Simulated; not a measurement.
# The complex V_C-H in SiC (F-43m) at charge 0, part 2 of 2

Wanted: the geometry of V_C-H at charge 0 in SiC (F-43m), and the states that it brings. We take a cell of 54 host atoms with 1 C taken out and 1 H put in.

Plane-wave PAW DFT, r2SCAN; relaxation and single points of a defect supercell.

So far. Step 2 (Geometry, r2SCAN): Neighbours of the added atoms: H54: Si28 1.61, Si44 1.62, C29 2.52 Å.

## (3) Single point

Level of this step: plane-wave PAW DFT, r2SCAN; single point of a neutral defect supercell on the structure relaxed with r2SCAN; PAW set soft_1.

This run also reports how far each state near the gap is spread, and the spin density at the nuclei.

File q0_M1.point/input.yaml:

```yaml
crystal:
  checkpoint: "../q0_M1.relax.run"
  host: checkpoint
basis:
  ecutwfc: 500
  xc_grid: 2
hamiltonian:
  xc: r2scan
  pseudopotentials: { kind: paw, paw: { folder: soft_1 } }
kpoints:
  mp_grid: { grid: [2, 2, 2], shift: [0.5, 0.5, 0.5] }
magnetization:
  spin_polarized: true
  initial_magnetization: 1
  spin_locking: { lock_magnetization: hard }
scf:
  occupations: { method: fixed }
  max_iter: 100
output:
  forces: true
  eigenvalues: true
  charged_corrections:
    epsilon: 7.06
    static_epsilon: 10.43
    defect_position: [0.416667, 0.416667, 0.416667]
  eigenstates: { localisation: true }
  populations: true
  efg: {}
checkpoint:
  read: "../q0_M1.relax.run"
  write: "../q0_M1.point.run"
  compress: false
  write_wavefunctions: false
  write_every: 100000
```

Command:

```sh
$ dft run input.yaml --threads 4 --pin off --max-ram 7536MiB --backend cpu --events-out ev --progress --plain --runs-dir out
```

Numbers of over 12 decimals in the logs are rounded to 6 here.

The log of the run:

```text
[...]
crystal.checkpoint: the structure is that of <dir>, a `relax` run, at its step 18: its result, under r2scan at a charge of 0 e; 54 atoms read, 0 with a starting moment; crystal.structure_sha256 for this input is
[...]
Crystal: 54 atoms, lattice volume = 558.142 Å³
Basis set: ecut = 500 eV, 14163 PW (Γ), exchange–correlation on 144×144×144 points (8 copies of the dense FFT grid, shifted against one another)
Bands: 161, of which v1, the nominal top of the filled ones, is band 107 counted from 1 (106 counted from 0)
Symmetry: 1 space group operations
[...]
k-points: 4 of 8 (time reversal used)
[...]
Stability of the state it starts from, as read at its close in the collinear treatment: not read, because the mixer in use, unlike msr1, does not test its closes by its own steps (another_mixer); its run was given moments
Starting moments: Σ|m| = 1 μB on 54 of 54 sites; this step starts from the density that it was given
[...]
SCF iter   1: F=—  HF=-23825.165796 eV  |F-HF|=—  |Δ(HF+E_count)|=         —  Δρ=1.29e-6 (↑1.28e-6 ↓1.29e-6)  dr2=2.78e-8  dr2_τ=1.16e-10  dr2_m=7.44e-12  M=1.000 μB ∫|m|=1.148 μB  β_m=1.20  ethr=4.12e-11  ⟨swp⟩=3.1  Hψ=3019  notcnv=0
[...]
SCF iter   2: F=-23825.165796 eV  HF=-23825.165796 eV  |F-HF|=8.11e-9  |Δ(HF+E_count)|=   6.04e-9  Δρ=9.73e-7 (↑9.70e-7 ↓9.73e-7)  dr2=1.58e-8  dr2_τ=6.76e-11  dr2_m=1.63e-12  M=1.000 μB ∫|m|=1.148 μB  ethr=1.30e-11  ⟨swp⟩=2.2  Hψ=2174  notcnv=0
SCF 1 converged in 2 iterations: F = -23825.165796 eV  dr2 = 1.58e-8
[...]
this state was not tested for a lower state beside it, because the mixer in use, unlike msr1, does not test its closes by its own steps (another_mixer; see scf.mixing.algorithm and scf.lower_state_search)
SCF converged after 2 iterations
Magnetization: 1.0000 μB (107.0000 up, 106.0000 down)
Absolute magnetization: 1.1509 μB (∫|ρ↑−ρ↓|, with the PAW one-centre terms)
[...]
Per-site moments (μB) at R_I (Å): [(0.000250681, 0.777561), (-0.000700421, 0.776258), (0.0030331, 0.772641), [... 51 left out ...]
Free energy (F): -23825.165796 eV
[...]
Internal energy: -23825.165796 eV  (E = F + TS)
E sigma→0 (E₀):  -23825.165796 eV
Fermi energy:    11.268401 (↑ 11.268401, ↓ 9.872927) eV
[...]
--- Forces (eV/Å), atoms counted from 1 ---
  atom   1  Si    -0.00027896     0.00002461     0.00040523
  atom   2  C     -0.00001286    -0.00072180     0.00049805
  [... 9 atoms left out ...]
  atom  12  C     -0.00103579     0.00006424     0.00124645
  [... 9 atoms left out ...]
  atom  22  C     -0.00008751     0.00003260     0.00016273
  [... 3 atoms left out ...]
  atom  26  C     -0.00085142    -0.00052042    -0.00026653
  atom  27  Si     0.00294931     0.00032778     0.00165807
  atom  28  Si     0.00084211    -0.00050901    -0.00242496
  [... 3 atoms left out ...]
  atom  32  Si    -0.00038060     0.00204101    -0.00068376
  atom  33  C     -0.00122146     0.00186362    -0.00108988
  [... 9 atoms left out ...]
  atom  43  C      0.00120006     0.00038470    -0.00080146
  atom  44  Si     0.00239930     0.00032448    -0.00238268
  [... 9 atoms left out ...]
  atom  54  H     -0.00208060    -0.00027774     0.00339820
  max |Σ_I F_I| component: 4.39e-3 eV/Å
--- PAW observables at the nuclei: V_zz in 10²¹ V/m², potentials from the cell's mean, atoms counted from 1 ---
  [... 22 lines on atoms farther from the defect left out ...]
  atom  12  C  V_zz =    +0.277755   η = 0.7915   by run symmetry: allowed
            electrostatic potential = -418.311959 V   contact ρ = 865.583382 e/Å³   contact ρ_s (e/Å³): all electrons +0.228858, valence +0.260695
  [... 18 lines on atoms farther from the defect left out ...]
  atom  22  C  V_zz =    +1.520340   η = 0.1449   by run symmetry: allowed
[...]
atom  26  C  V_zz =    -0.198563   η = 0.6373   by run symmetry: allowed
[...]
atom  27  Si V_zz =    -2.420676   η = 0.3450   by run symmetry: allowed
[...]
atom  28  Si V_zz =    +1.973440   η = 0.2062   by run symmetry: allowed
[...]
atom  32  Si V_zz =    -2.521006   η = 0.3881   by run symmetry: allowed
[...]
atom  33  C  V_zz =    +1.539434   η = 0.1419   by run symmetry: allowed
[...]
atom  43  C  V_zz =    +0.271929   η = 0.7891   by run symmetry: allowed
[...]
atom  44  Si V_zz =    +1.939025   η = 0.1883   by run symmetry: allowed
[...]
atom  54  H  V_zz =    +1.431129   η = 0.0059   by run symmetry: allowed
[...]
--- Band table (eV; the first three rows and the last of 8) ---
[...]
[... further k-points left out ...]
--- Löwdin populations: 54 sites ---
  site symbol       q [e]    m [muB]
     0     Si      2.9483     0.0005
     1      C      4.9743    -0.0006
  [... 9 atoms left out ...]
    11      C      4.9579     0.0445
  [... 9 atoms left out ...]
    21      C      4.9193    -0.0005
  [... 3 atoms left out ...]
    25      C      4.9601     0.0173
    26     Si      3.2756     0.0450
    27     Si      3.1635     0.3275
  [... 3 atoms left out ...]
    31     Si      3.2699     0.0091
    32      C      4.9199     0.0003
  [... 9 atoms left out ...]
    42      C      4.9581     0.0449
    43     Si      3.1689     0.3413
  [... 9 atoms left out ...]
    53      H      1.1293    -0.0304
  spilling = 0.010297 (of n_electrons = 213.000000)
```

Run time: 49 s. Hardware: 4 threads of Arm Neoverse V1, shared host; peak memory 2.7 GiB.

From eigenstates.tsv, first k-point; energies on the run's zero. The participation number counts the atoms that a state is spread over, of 54; bands count from 0.

| spin | band | energy (eV) | occupation | participation | largest share on | share |
| --- | --- | --- | --- | --- | --- | --- |
| down | 100 | 8.419 | 1.00 | 35.8 | C14 | 0.05 |
| down | 101 | 8.524 | 1.00 | 35.8 | C53 | 0.05 |
| down | 102 | 8.559 | 1.00 | 35.9 | C41 | 0.05 |
| down | 103 | 8.986 | 1.00 | 33.4 | C14 | 0.05 |
| down | 104 | 9.010 | 1.00 | 33.9 | C18 | 0.05 |
| down | 105 | 9.873 | 1.00 | 12.9 | Si27 | 0.17 |
| down | 106 | 11.891 | 0.00 | 24.7 | Si32 | 0.13 |
| down | 107 | 12.053 | 0.00 | 37.7 | Si44 | 0.07 |
| down | 108 | 12.122 | 0.00 | 38.9 | Si27 | 0.07 |
| down | 109 | 12.332 | 0.00 | 40.8 | Si27 | 0.08 |
| down | 110 | 12.436 | 0.00 | 27.1 | Si44 | 0.09 |
| up | 101 | 8.503 | 1.00 | 35.1 | C53 | 0.05 |
| up | 102 | 8.546 | 1.00 | 36.0 | C41 | 0.05 |
| up | 103 | 8.977 | 1.00 | 33.3 | C14 | 0.05 |
| up | 104 | 8.986 | 1.00 | 32.8 | C6 | 0.05 |
| up | 105 | 9.801 | 1.00 | 13.3 | Si27 | 0.17 |
| up | 106 | 11.268 | 1.00 | 11.3 | Si44 | 0.16 |
| up | 107 | 11.803 | 0.00 | 18.1 | Si32 | 0.17 |
| up | 108 | 11.991 | 0.00 | 38.4 | Si27 | 0.07 |
| up | 109 | 12.168 | 0.00 | 50.0 | Si52 | 0.03 |
| up | 110 | 12.289 | 0.00 | 46.4 | Si27 | 0.06 |
| up | 111 | 12.725 | 0.00 | 47.3 | Si32 | 0.04 |

Löwdin populations of the atoms near the centre, and their excess over far atoms of the same element, which can also hold differences between inequivalent host sites (the log counts sites from 0):

| atom | distance from the centre (Å) | electrons | excess |
| --- | --- | --- | --- |
| H54 | 0.96 | 1.129 | - |
| Si27 | 1.82 | 3.276 | 0.329 |
| Si32 | 1.83 | 3.270 | 0.323 |
| Si44 | 1.98 | 3.169 | 0.222 |
| Si28 | 1.99 | 3.164 | 0.217 |
| C22 | 2.99 | 4.919 | -0.052 |
| C33 | 3.00 | 4.920 | -0.052 |
| C43 | 3.08 | 4.958 | -0.013 |

The largest moments in the atoms' spheres: Si44 0.04, Si28 0.04, C43 0.04, C12 0.04, C10 0.01, H54 0.01 μB.

Contact couplings A = (2/3) μ0 ge μB gN μN ρs / (2S h), for each element's most abundant magnetic isotope:

```
atom  isotope  distance from the centre (Å)  contact spin density (e/Å³)  A (MHz)
Si44     29Si                          1.98                         2.36   -310.7
Si28     29Si                          1.99                         2.25   -295.8
 H54       1H                          0.96                      -0.0983    -65.1
 Si7     29Si                          4.74                        0.318    -41.9
 C43      13C                          3.08                        0.234     39.0
 C12      13C                          3.09                        0.229     38.1
Si27     29Si                          1.82                        0.152    -20.0
 Si9     29Si                          4.73                        0.136    -17.9
Si19     29Si                          4.74                        0.122    -16.1
Si25     29Si                          4.73                        0.120    -15.8
```

From the caveats of place-levels on the r2SCAN run of this state at a 2×2×2 shifted mesh, each cut to its opening words:

- charge 0 (1 μB): filled levels lie above empty ones at the fixed electron count
- charge 0 (1 μB): flagged: stability check not made

## (4) What came out

```yaml
charge: 0
total_moment: 1.00 μB, locked in the input
energy_gained_in_the_first_finished_relaxation_of_this_state_as_set_up: 2.69 eV, from the start as set up
largest_displacement_from_the_places_given_at_the_start: 0.87 Å
atoms_nearest_to_the_centre: H 0.96, Si 1.82, Si 1.83, Si 1.98, Si 1.99, C 2.99, C 3.00 Å
states_at_the_filling_edge: highest filled above lowest empty
```

What this shows: At charge 0 the cell relaxes by 2.69 eV from its start (a figure that depends in part on that start) in its first finished relaxation; after the last one (r2SCAN) atoms stand up to 0.87 Å from the places given at the start. place-levels (r2SCAN) holds charge 0 at 1 μB, and puts (+1/0) at 1.68 eV above the valence top, with a gap of 1.71 eV. The energy fell by 2.691 eV from the randomly displaced start; against the sites as typed, H54 ends farthest off, by 0.87 Å, once the mean shift is taken out. Under r2SCAN at a 2×2×2 shifted mesh, the highest filled level lies above the lowest empty one, over k-points or spin channels, which fixed occupations don't describe. Keep in mind: r2SCAN makes the gap too small and tends to spread out bound carriers.

[Logs are printed without paths, hosts, clocks, repeated set-up lines and the standing remarks that a program may print on its own settings, such as how far it seeks lower states.]

[Hosts, paths, dates, database ids (printed as entryN), source tags and the programs' standing remarks are cut or masked in the printed files.]

[A defect's name tells the site on which it was built; relaxed atoms can leave that site.]

[For some hosts the program warned that the k-mesh of the response run may be too coarse for force constants and the static dielectric constant; such warnings are not shown here.]
